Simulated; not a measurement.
**LuTe (Fm-3m): following an unstable mode**

Which phase does LuTe (Fm-3m) fall into along its unstable mode, and how much energy does it gain?

Method: DFT PBEsol, scalar-relativistic, plane waves, PAW; PAW set soft_1.

## (1) The starting structure

It takes space group Fm-3m (No. 225, cubic). The conventional cell has a = 5.950 Å, b = 5.950 Å, c = 5.950 Å, α = 90.00°, β = 90.00°, γ = 90.00°. Nearest to Lu lie 6 Te at 2.97 Å. Te has 6 Lu at 2.97 Å nearest. Farther neighbours and most contacts between anions are not listed.

Coordinates:

```cif
data_structure
_symmetry_space_group_name_H-M 'Fm-3m'
_symmetry_Int_Tables_number 225
_cell_length_a 5.9498
_cell_length_b 5.9498
_cell_length_c 5.9498
_cell_angle_alpha 90.000
_cell_angle_beta 90.000
_cell_angle_gamma 90.000
_cell_volume 210.62
loop_
_atom_site_label
_atom_site_type_symbol
_atom_site_symmetry_multiplicity
_atom_site_Wyckoff_symbol
_atom_site_fract_x
_atom_site_fract_y
_atom_site_fract_z
_atom_site_occupancy
Lu1 Lu 4 a 0.00000 0.00000 0.00000 1
Te1 Te 4 b 0.50000 0.00000 0.00000 1
```

## (2) Response at finite wavevector

The cell comes from relaxations at this level that are not shown. Stability and thermal properties need the whole zone. Linear response on a 4×4×4 q mesh gives force constants as far as a supercell of that size would.

input.yaml reads:

```yaml
crystal:
  lattice:
    - [0.0, 2.9748952335, 2.9748952335]
    - [2.9748952335, 0.0, 2.9748952335]
    - [2.9748952335, 2.9748952335, 0.0]
  atoms:
    - { symbol: Lu, position: [0.0, 0.0, 0.0] }
    - { symbol: Te, position: [0.5, 0.5, 0.5] }
kpoints:
  mp_grid: { grid: [12, 12, 12] }
hamiltonian:
  xc: pbesol
  pseudopotentials: { kind: paw, paw: { folder: soft_1 }, xc_functional: pbe }
scf:
  occupations: { method: methfessel_paxton, width: 0.2 }
output:
  eigenvalues: true
phonons:
  method: dfpt
  qmesh: [4, 4, 4]
  temperatures: { t_max: 1000, t_step: 50 }
  qpath:
    path:
      - [[0.0, 0.0, 0.0], [0.5, 0.0, 0.5], [0.625, 0.25, 0.625]]
      - [[0.375, 0.375, 0.75], [0.0, 0.0, 0.0], [0.5, 0.5, 0.5], [0.5, 0.25, 0.75], [0.5, 0.0, 0.5]]
    npoints: 10
```

The run is started by

```console
$ dft run input.yaml --threads 4 --pin off --max-ram 10240MiB --backend cpu --events-out ev --progress --plain --runs-dir out
```

Numbers of over 12 decimals in the logs are rounded to 6 here.

The log of the run:

```text
Engine: dft, aarch64-unknown-linux-gnu
Pseudopotentials: kind: paw
Pseudopotential: Lu, paw, valence charge 25, recommended cutoff 420 eV (normal), soft_1/Lu.paw
Pseudopotential: Te, paw, valence charge 16, recommended cutoff 420 eV (normal), soft_1/Te.paw
Functional definition: PBEsol
  exchange = pbesol_x
  correlation = pbesol_c
Crystal: 2 atoms, lattice volume = 52.656 Å³
Basis set: ecut = 420 eV, 965 PW (Γ), exchange–correlation on 60×60×60 points (8 copies of the dense FFT grid, shifted against one another)
Bands: 25, of which v1, the nominal top of the filled ones, is band 21 counted from 1 (20 counted from 0)
Symmetry: 48 space group operations
k-points: 72 of 1728
Non-local potential: Lu, projectors of the file, l = 0: 3, l = 1: 2, l = 2: 2, l = 3: 3
Non-local potential: Te, projectors of the file, l = 0: 2, l = 1: 2, l = 2: 2, l = 3: 1
PAW form: soft (Blöchl's): semilocal exchange-correlation on the pseudo side does not see the compensation charge
PAW frozen core: Lu, regenerated for the run's functional, and the local potential with it (the file was generated under x = pbe(κ = 0.804, μ = 0.219515), c = pbe(β = 0.066725))
PAW frozen core: Te, regenerated for the run's functional, and the local potential with it (the file was generated under x = pbe(κ = 0.804, μ = 0.219515), c = pbe(β = 0.066725))
PAW one-centre angular grid: Lu, 590 points (default); XC on 64 Gauss nodes
PAW one-centre angular grid: Te, 590 points (default); XC on 64 Gauss nodes
Initial density: superposition of atomic densities (chi_scale 0.1, normalization cell, long waves kept (reshape's long-wave potential 0.00 eV rms))
Initial wavefunctions: pseudopotential atomic-orbital guess
Functional: x = pbesol(κ = 0.804, μ = 0.123457), c = pbesol(β = 0.046)
SCF iter   1: F=—  HF=-21516.927507 eV  |F-HF|=—  |Δ(HF+E_count)|=         —  Δρ=5.81e-2  dr2=2.88e0  ethr=3.10e-3  ⟨swp⟩=7.4  Hψ=19481  notcnv=0
automatic band count: the SCF goes on with 29 bands, as 25 were too few: the levels above may hold too much charge
preconditioner: auto → Kerker (q_TF=auto, 2.617 Å⁻¹)  [metal: Δε(μ)=0.024 eV  Ē_g=11.678 eV  σ=0.200 eV  W_gap=0.10  n_scr=14 (ndim 8)  ℏωp=24.5 eV  f_vac=0.000  D(μ)=1.04/eV (n_scr^D=8)]
SCF iter   2: F=—  HF=-21516.220997 eV  |F-HF|=—  |Δ(HF+E_count)|=   7.07e-1  S|Δr|=    0.00e0  Δρ=2.47e-2  dr2=6.18e-1  ethr=3.10e-3  ⟨swp⟩=4.6  Hψ=5356  notcnv=0  defer=190
SCF iter   3: F=—  HF=-21516.069447 eV  |F-HF|=—  |Δ(HF+E_count)|=   1.52e-1  S|Δr|=    0.00e0  Δρ=1.94e-2  dr2=2.52e-1  ethr=1.51e-3  ⟨swp⟩=3.6  Hψ=4711  notcnv=0  defer=192
SCF iter   4: F=—  HF=-21515.904721 eV  |F-HF|=—  |Δ(HF+E_count)|=   1.65e-1  S|Δr|=    0.00e0  Δρ=4.36e-3  dr2=8.12e-3  ethr=6.14e-4  ⟨swp⟩=3.3  Hψ=5582  notcnv=0  defer=193
SCF iter   5: F=—  HF=-21515.920757 eV  |F-HF|=—  |Δ(HF+E_count)|=   1.60e-2  S|Δr|=    0.00e0  Δρ=2.15e-3  dr2=1.14e-3  ethr=1.98e-5  ⟨swp⟩=2.8  Hψ=4790  notcnv=0  defer=194
SCF iter   6: F=—  HF=-21515.919909 eV  |F-HF|=—  |Δ(HF+E_count)|=   8.48e-4  S|Δr|=    0.00e0  Δρ=3.69e-4  dr2=6.57e-5  ethr=2.79e-6  ⟨swp⟩=2.3  Hψ=3424  notcnv=0  defer=194
SCF iter   7: F=—  HF=-21515.919978 eV  |F-HF|=—  |Δ(HF+E_count)|=   6.91e-5  S|Δr|=    0.00e0  Δρ=1.17e-4  dr2=8.06e-6  ethr=1.60e-7  ⟨swp⟩=2.8  Hψ=3601  notcnv=0  defer=194
SCF iter   8: F=—  HF=-21515.919978 eV  |F-HF|=—  |Δ(HF+E_count)|=   4.03e-7  S|Δr|=    0.00e0  Δρ=3.17e-5  dr2=8.56e-7  ethr=1.97e-8  ⟨swp⟩=2.5  Hψ=3447  notcnv=0  defer=194
SCF iter   9: F=—  HF=-21515.919978 eV  |F-HF|=—  |Δ(HF+E_count)|=   4.58e-7  S|Δr|=    0.00e0  Δρ=8.11e-6  dr2=3.94e-8  ethr=2.09e-9  ⟨swp⟩=2.3  Hψ=3547  notcnv=0  defer=194
SCF iter  10: F=—  HF=-21515.919978 eV  |F-HF|=—  |Δ(HF+E_count)|=   5.12e-9  S|Δr|=    0.00e0  Δρ=1.72e-6  dr2=1.86e-9  ethr=9.62e-11  ⟨swp⟩=2.5  Hψ=3603  notcnv=0  defer=194
SCF iter  11: F=—  HF=-21515.919978 eV  |F-HF|=—  |Δ(HF+E_count)|=  2.04e-10  S|Δr|=    0.00e0  Δρ=3.37e-7  dr2=5.29e-11  ethr=4.53e-12  ⟨swp⟩=2.6  Hψ=3459  notcnv=0  defer=194
SCF iter  12: F=—  HF=-21515.919978 eV  |F-HF|=—  |Δ(HF+E_count)|=  1.82e-11  S|Δr|=    0.00e0  Δρ=1.81e-7  dr2=1.28e-11  ethr=1.00e-12  ⟨swp⟩=18.5  Hψ=19591  notcnv=0
SCF iter  13: F=-21515.919978 eV  HF=-21515.919978 eV  |F-HF|=0.00e0  |Δ(HF+E_count)|=  1.46e-11  S|Δr|=    0.00e0  Δρ=3.53e-8  dr2=5.06e-13  ethr=1.00e-12  ⟨swp⟩=8.2  Hψ=11989  notcnv=0
SCF 1 converged in 13 iterations: F = -21515.919978 eV  dr2 = 5.06e-13
  greatest PAW one-centre occupation: 0.998 electrons in one spin orbital (limit 2), on the Te atom at site 1 (counted from 0), in its partial waves of l = 2
phonons: the bands overlap, so this run is a metal and interpolates without the dipole-dipole term. If the crystal is really an insulator or semiconductor, its LO-TO splitting is missing
NSCF: frozen V_eff on 72 k-points
WARN: eigensolver did not converge (k=41): 1 band(s) unlocked after 20 sweeps at ethr=1.07e-12 eV (storage-precision floor; scheduled 1.00e-12 eV) (lowest unlocked band 28, counted from 0; max residual 3.81e-6 eV among the unlocked bands, 3.81e-6 eV over every band; other slots of this pass that fall short are told together in one closing line; warning suppressed until the next SCF loop or pass starts)
NSCF: frozen V_eff on 163 k-points
DFPT response loops at q = (0, 0, 0) (fractional): preconditioner auto → Kerker (q_TF=auto, 2.617 Å⁻¹) (partly filled bands, converged f_vac=0.000); β = 1.00, the filter's whole step (`scf.mixing.beta` (0.50) is not read by the response loops under this deck's `scf.mixing.preconditioner`; to damp them name `kerker` or `kerker_dos`, under which they read `scf.mixing.beta`, and type it under 1.00, their step now; both keys bind the ground state too); Broyden in place of MSR1
NSCF: frozen V_eff on 1872 k-points
DFPT response loops at q = (0, 0, 0.25) (fractional): mixed as the last ones told, above
NSCF: frozen V_eff on 952 k-points
DFPT response loops at q = (0, 0, -0.5) (fractional): mixed as the last ones told, above
NSCF: frozen V_eff on 1020 k-points
DFPT response loops at q = (0, 0.25, 0.25) (fractional): mixed as the last ones told, above
NSCF: frozen V_eff on 3456 k-points
DFPT response loops at q = (0, 0.25, -0.5) (fractional): mixed as the last ones told, above
NSCF: frozen V_eff on 1872 k-points
DFPT response loops at q = (0, 0.25, -0.25) (fractional): mixed as the last ones told, above
NSCF: frozen V_eff on 560 k-points
DFPT response loops at q = (0, -0.5, -0.5) (fractional): mixed as the last ones told, above
NSCF: frozen V_eff on 1020 k-points
DFPT response loops at q = (0.25, -0.5, -0.25) (fractional): mixed as the last ones told, above
SCF converged after 13 iterations
Stability not checked: this state was not tested for a lower state beside it, because cold or Methfessel-Paxton smearing, or corrected tetrahedra, fill the levels in a way that the test cannot read (fill_not_monotonic; see scf.lower_state_search)
Free energy (F): -21515.919978 eV
Harris-Foulkes:  -21515.919978 eV  (|F-HF|=0.00e0)
Internal energy: -21515.923378 eV  (E = F + TS)
E sigma→0 (E₀):  -21515.920828 eV
Entropy (-TS):   0.003400 eV (1.700 meV/atom)
Fermi energy:    15.008555 eV
--- Per-component energies (eV) ---
  E_band       = -192.032665
  E_kinetic    = 595.557448
  E_local      = -8337.505535  (includes V_loc(G=0)·N_el)
  E_nonlocal   = 755.416822
  E_hartree    = 3638.839610
  E_xc         = -329.360164
  E_vxc        = -356.212614  (∫ρ·V_xc dr)
  E_paw        = -11897.592411  (= ΣΔE_a)
  E_vpaw       = -126.968116  (= ΣTr[D̂ρ^β])
  E_aug_tail   = 0.000072  (compensation charges beyond the density's cutoff)
  E_ewald      = -5942.845918
  E_core_change = 1.566696  (= ΣΔE_core)
  E_smearing   = 0.003400  (= −TS)
  E_closure    = -0.000000  (closes the sum)
  Σ components = -21515.919978   (vs F -21515.919978, Δ=0.00e0)
--- Band table (eV; the first three rows and the last of 72) ---
  k-point 0: bands = [... 17 lower, 12.8455, 12.8455, 12.8455, 14.7218, 14.7218, 14.7218, 15.4640, 15.4640, ... 4 higher]
  k-point 1: bands = [... 17 lower, 12.1778, 12.5414, 12.5414, 14.8648, 14.8648, 14.8747, 15.8438, 15.8438, ... 4 higher]
  k-point 2: bands = [... 17 lower, 11.0056, 11.9645, 11.9645, 14.9868, 15.1759, 15.1759, 16.7512, 16.7512, ... 4 higher]
  k-point 71: bands = [... 17 lower, 9.8792, 9.8792, 9.9263, 15.8872, 15.9304, 15.9304, 18.0309, 18.1494, ... 4 higher]
--- Phonons (Γ-DFPT): 2 representative perturbations + reference (Σ response iterations 6) ---
  ASR residual: 1.054e-4 → 0.000e0 eV/Å²; symmetrization residual: 1.796e-5 eV/Å²
  ASR residual per site (eV/Å²): 1.05e-4 3.43e-5
  Γ frequencies (cm⁻¹): 0.00 0.00 0.00 152.56 152.56 152.56
--- Phonons (arbitrary-q DFPT): 8 irreducible q on the 4×4×4 mesh ---
  q = [0.0000, 0.0000, 0.0000] (star 1, of the zone-centre solve; hermiticity 5.69e-6, symmetrization 6.89e-12): -0.00 -0.00 0.00 152.56 152.56 152.56
  q = [0.0000, 0.0000, 0.2500] (star 8, 2 solved perturbations on 936 of 1728 k-point pairs; hermiticity 1.40e-6, symmetrization 4.27e-12): 56.46 56.46 62.24 144.18 144.18 146.27
  q = [0.0000, 0.0000, -0.5000] (star 4, 2 solved perturbations on 476 of 1728 k-point pairs; hermiticity 1.79e-13, symmetrization 1.98e-12): 59.45 87.32 87.32 128.85 128.85 140.37
  q = [0.0000, 0.2500, 0.2500] (star 6, 4 solved perturbations in 1608 linear systems a pass and spin channel, the states on 510 of 1728 k-point pairs; hermiticity 1.30e-6, symmetrization 1.19e-12): 23.12 23.12 80.82 133.61 153.87 153.87
  q = [0.0000, 0.2500, -0.5000] (star 24, 4 solved perturbations in 5328 linear systems a pass and spin channel, the states on 1728 of 1728 k-point pairs; hermiticity 3.37e-6, symmetrization 1.96e-12): 19.29 55.75 57.28 146.08 146.28 148.73
  q = [0.0000, 0.2500, -0.2500] (star 12, 4 solved perturbations in 2892 linear systems a pass and spin channel, the states on 936 of 1728 k-point pairs; hermiticity 3.12e-6, symmetrization 4.58e-12): 24.83 67.37 82.95 128.31 136.44 152.33
  q = [0.0000, -0.5000, -0.5000] (star 3, 4 solved perturbations in 886 linear systems a pass and spin channel, the states on 280 of 1728 k-point pairs; hermiticity 2.02e-6, symmetrization 3.42e-12): -36.97 6.28 6.28 153.69 153.69 157.62
  q = [0.2500, -0.5000, -0.2500] (star 6, 4 solved perturbations in 1544 linear systems a pass and spin channel, the states on 510 of 1728 k-point pairs; hermiticity 1.59e-6, symmetrization 1.53e-12): -15.45 -15.45 70.76 131.60 154.70 154.70
  sum rule: each row above includes the acoustic sum rule's correction from the zone centre's row sums; it moved no ω² by more than (0.40 cm⁻¹)²
  mesh force constants: q→R imaginary residual 6.56e-18; ASR residual 1.054e-4 → 0.000e0 eV/Å²; symmetrization residual 5.329e-15 eV/Å²
  interpolated dispersion: 62 rows × 6 modes
  density of states and harmonic sums: on the 20×20×20 q-mesh, interpolated from the force constants of a 4×4×4 supercell (no non-analytic term)
  largest difference from the sums on the solved wave vectors: F 1.53e-2 eV, S 1.75e-5 and C_V 1.23e-6 eV/K
  zero-point energy: 0.035742 eV/cell   skipped modes (ω ≤ 0): 72, of them read as no rigid motion or as one in doubt: 69 (2.666e-1 modes/cell left out, lowest -38.59 cm⁻¹)   left out of the sums: 4.45e-2 of the cell's modes: C_V's classical limit lies that fraction below 3 k_B per atom; for a crystal, a wire or a layer, F and S can be off by more, and a phonons.interpolated_qmesh denser along its periods is the remedy for the sampling
```

The job ended after 8.1 min (4 threads of Arm Neoverse V2, shared host; peak memory 5.7 GiB).

This step gave:

```yaml
volume_per_atom: 26.33 Å³
gap_on_the_k_mesh: 0 eV
sum_rule_residual_before_enforcement: 1.05e-4 eV/Å²
lowest_frequency_on_the_path: -38.76 cm⁻¹
point_group: m-3m
highest_frequency_on_the_path_or_at_a_solved_wavevector: 157.6 cm⁻¹
highest_optical_mode_at_the_zone_centre_no_lo_to_term: 152.6 cm⁻¹
lowest_optical_zone_centre_mode: 152.6 cm⁻¹
lowest_mode_on_the_q_mesh_acoustic_modes_at_gamma_apart: -36.97 cm⁻¹
```

Frequencies (cm⁻¹) solved at each irreducible wavevector; negative means imaginary. Frequencies by wavevector, by row:

```tsv
q in reciprocal lattice units	star	mode 1	mode 2	mode 3	mode 4	mode 5	mode 6
0 0 0	1	0	0	0	152.6	152.6	152.6
0 0 0.25	8	56.5	56.5	62.2	144.2	144.2	146.3
0 0 -0.5	4	59.5	87.3	87.3	128.8	128.8	140.4
0 0.25 0.25	6	23.1	23.1	80.8	133.6	153.9	153.9
0 0.25 -0.5	24	19.3	55.8	57.3	146.1	146.3	148.7
0 0.25 -0.25	12	24.8	67.4	83	128.3	136.4	152.3
0 -0.5 -0.5	3	-37	6.3	6.3	153.7	153.7	157.6
0.25 -0.5 -0.25	6	-15.4	-15.4	70.8	131.6	154.7	154.7
```

Interpolated from a 4×4×4 q mesh. Phonon branches along the path, in cm⁻¹:

```tsv
point	branch 1	branch 2	branch 3	branch 4	branch 5	branch 6
Γ	0	0	0	153	153	153
halfway	23	23	81	134	154	154
X	-37	6	6	154	154	158
halfway	-38	28	29	152	152	157
U	-37	49	52	146	146	155
jump to K	-37	49	52	146	146	155
halfway	31	71	75	134	139	153
Γ	0	0	0	153	153	153
halfway	56	56	62	144	144	146
L	60	87	87	129	129	140
halfway	32	52	80	132	146	148
W	-16	-16	71	132	155	155
halfway	-38	26	45	145	154	156
X	-37	6	6	154	154	158
```

The phonon branches as a text plot (rows in cm⁻¹):

```
    154 |**********************************            **********
    145 |  **    *       ***     ***       ****    *****     **
    137 |    ****          *******           ********       *
    129 |                    ***               *************
    121 |
    113 |
    104 |
     96 |
     88 |                                       ****
     80 |    ***             ***               *   *****
     72 |                   *  **             *     *   ****
     63 |   *   *          ****  *          ******   *      *
     55 |                 **      **       **     **  *      *
     47 |  *     *       **       **      **        *
     39 |               *           *     *          * *      *
     31 |              *       ***  *    *            * *
     23 | *  *******         **   ** *   *             *    ****
     14 |  **       * *             **  *               *      **
      6 | *       ** *               *                     *    *
     -2 |*                            **
    -10 |                                                *
    -18 |                   *                             *
    -27 |                  *                               *
    -35 |           *******                                 *****
         Γ           X  U|K            Γ         L        W     X
```

Symmetry leaves 8 wavevectors to solve. The lowest mode among them, the acoustic zeros apart, lies at q = (0, -0.5, -0.5) and is imaginary, 37.0i cm⁻¹, so the energy falls along it.

## (3) The mode frozen in, largest atomic shift 0 Å

The mode followed lies at q = (0, -0.5, -0.5) with frequency 37.0i cm⁻¹, the softest among the wavevectors solved. At small amplitude the distorted cell has space group no. 129 by a symmetry search on the positions. The undistorted cell that holds it gives the zero of energy on the same k mesh.

System of this step: LuTe. It takes space group Fm-3m (No. 225, cubic). The conventional cell has a = 5.950 Å, b = 5.950 Å, c = 5.950 Å, α = 90.00°, β = 90.00°, γ = 90.00°. Nearest to Lu lie 6 Te at 2.97 Å. Nearest to Te lie 6 Lu at 2.97 Å. Farther neighbours and most contacts between anions are not listed.

input.yaml, the sections that differ from step 2:

```yaml
crystal:
  lattice:
    - [0.0, -2.9748952335, -2.9748952335]
    - [0.0, 2.9748952335, -2.9748952335]
    - [5.9497904669, 0.0, 0.0]
  atoms:
    - { symbol: Lu, position: [0.5, 0.5, 0.5] }
    - { symbol: Lu, position: [0.0, 0.0, 0.0] }
    - { symbol: Te, position: [0.5, 0.5, 0.0] }
    - { symbol: Te, position: [0.0, 0.0, 0.5] }
kpoints:
  mp_grid: { grid: [10, 10, 8] }
output:
  forces: true
  stress: true
  eigenvalues: true
# hamiltonian, scf: as in step 2
# phonons: removed
```

The log of the run:

```text
[...]
Crystal: 4 atoms, lattice volume = 105.311 Å³
Basis set: ecut = 420 eV, 1999 PW (Γ), exchange–correlation on 60×60×80 points (8 copies of the dense FFT grid, shifted against one another)
Bands: 50, of which v1, the nominal top of the filled ones, is band 41 counted from 1 (40 counted from 0)
Symmetry: 32 space group operations
[...]
k-points: 105 of 800
[...]
k-point 0: bands = [... 37 lower, 12.8439, 12.8449, 12.8449, 12.8682, 14.7224, 14.7224, 14.7232, 15.1448, ... 5 higher]
  k-point 1: bands = [... 37 lower, 12.2344, 12.6729, 12.6729, 12.9180, 14.6128, 14.9979, 14.9979, 15.3829, ... 5 higher]
  k-point 2: bands = [... 37 lower, 11.5045, 12.3373, 12.3373, 13.0648, 14.3306, 15.5969, 15.6308, 15.6308, ... 5 higher]
  k-point 104: bands = [... 37 lower, 9.8790, 9.9255, 9.9255, 15.8883, 15.8883, 15.9311, 15.9311, 15.9311, ... 5 higher]
[key lines of the parts left out:]
SCF converged after 9 iterations
Free energy (F): -43031.833233 eV
Fermi energy:    15.001745 eV
P = ⅓ Tr σ = 0.0492 GPa (0.492 kbar)
```

Wall time 8.5 s (4 threads); peak memory 0.7 GiB; 33 s of CPU time.

This step gave:

- pressure: 0.04925 GPa
- energy from the undistorted cell: 0 meV/atom

The run ends at a pressure of 0.05 GPa.

## (4) The mode frozen in, largest atomic shift 0.32 Å

The atoms are moved along the unstable eigenvector, the largest shift by 0.32 Å, with the cell fixed.

input.yaml, the sections that differ from step 3:

```yaml
crystal:
  lattice:
    - [0.0, -2.9748952335, -2.9748952335]
    - [0.0, 2.9748952335, -2.9748952335]
    - [5.9497904669, 0.0, 0.0]
  atoms:
    - { symbol: Lu, position: [0.5, 0.5, 0.5537834066] }
    - { symbol: Lu, position: [0.0, 0.0, -0.0537834066] }
    - { symbol: Te, position: [0.5, 0.5, 0.0433372611] }
    - { symbol: Te, position: [0.0, 0.0, 0.4566627389] }
output:
  forces: true
  stress: true
  eigenvalues: true
  write_density: true
  write_potential: true
  elf: true
  volumetric_format: npy
# kpoints, hamiltonian, scf: as in step 3
```

The log of the run:

```text
[...]
Crystal: 4 atoms, lattice volume = 105.311 Å³
Basis set: ecut = 420 eV, 1999 PW (Γ), exchange–correlation on 60×60×80 points (8 copies of the dense FFT grid, shifted against one another)
Bands: 50, of which v1, the nominal top of the filled ones, is band 41 counted from 1 (40 counted from 0)
Symmetry: 16 space group operations
[...]
k-points: 105 of 800
[...]
k-point 0: bands = [... 37 lower, 12.5222, 12.8093, 12.8093, 12.8697, 14.9381, 14.9381, 15.0436, 15.2252, ... 5 higher]
  k-point 1: bands = [... 37 lower, 12.0518, 12.7431, 12.7431, 12.9145, 14.9244, 15.0959, 15.0959, 15.3317, ... 5 higher]
  k-point 2: bands = [... 37 lower, 11.2397, 12.6089, 12.6089, 13.0414, 14.6350, 15.4707, 15.4707, 15.6037, ... 5 higher]
  k-point 104: bands = [... 37 lower, 9.7852, 10.5771, 10.5771, 14.6183, 14.6183, 16.0630, 16.0630, 18.1067, ... 5 higher]
[key lines of the parts left out:]
SCF converged after 11 iterations
Free energy (F): -43031.905103 eV
Fermi energy:    14.773594 eV
P = ⅓ Tr σ = -0.4912 GPa (-4.912 kbar)
```

Run time: 13 s. Hardware: 4 threads; peak memory 0.7 GiB; 49 s of CPU time.

This step gave:

| Quantity | Value |
| --- | --- |
| pressure | -0.4912 GPa |
| energy from the undistorted cell | -18.20 meV/atom |

The energy, extrapolated to zero smearing, is -18.20 meV/atom against the undistorted cell.

The run ends at a pressure of -0.49 GPa, with forces up to 0.086 eV/Å.

(Part 1 of 2 ends here.)

[Logs are printed without paths, hosts, clocks, repeated set-up lines and the standing remarks that a program may print on its own settings, such as how far it seeks lower states.]

[Hosts, paths, dates, database ids (printed as entryN), source tags and the programs' standing remarks are cut or masked in the printed files.]
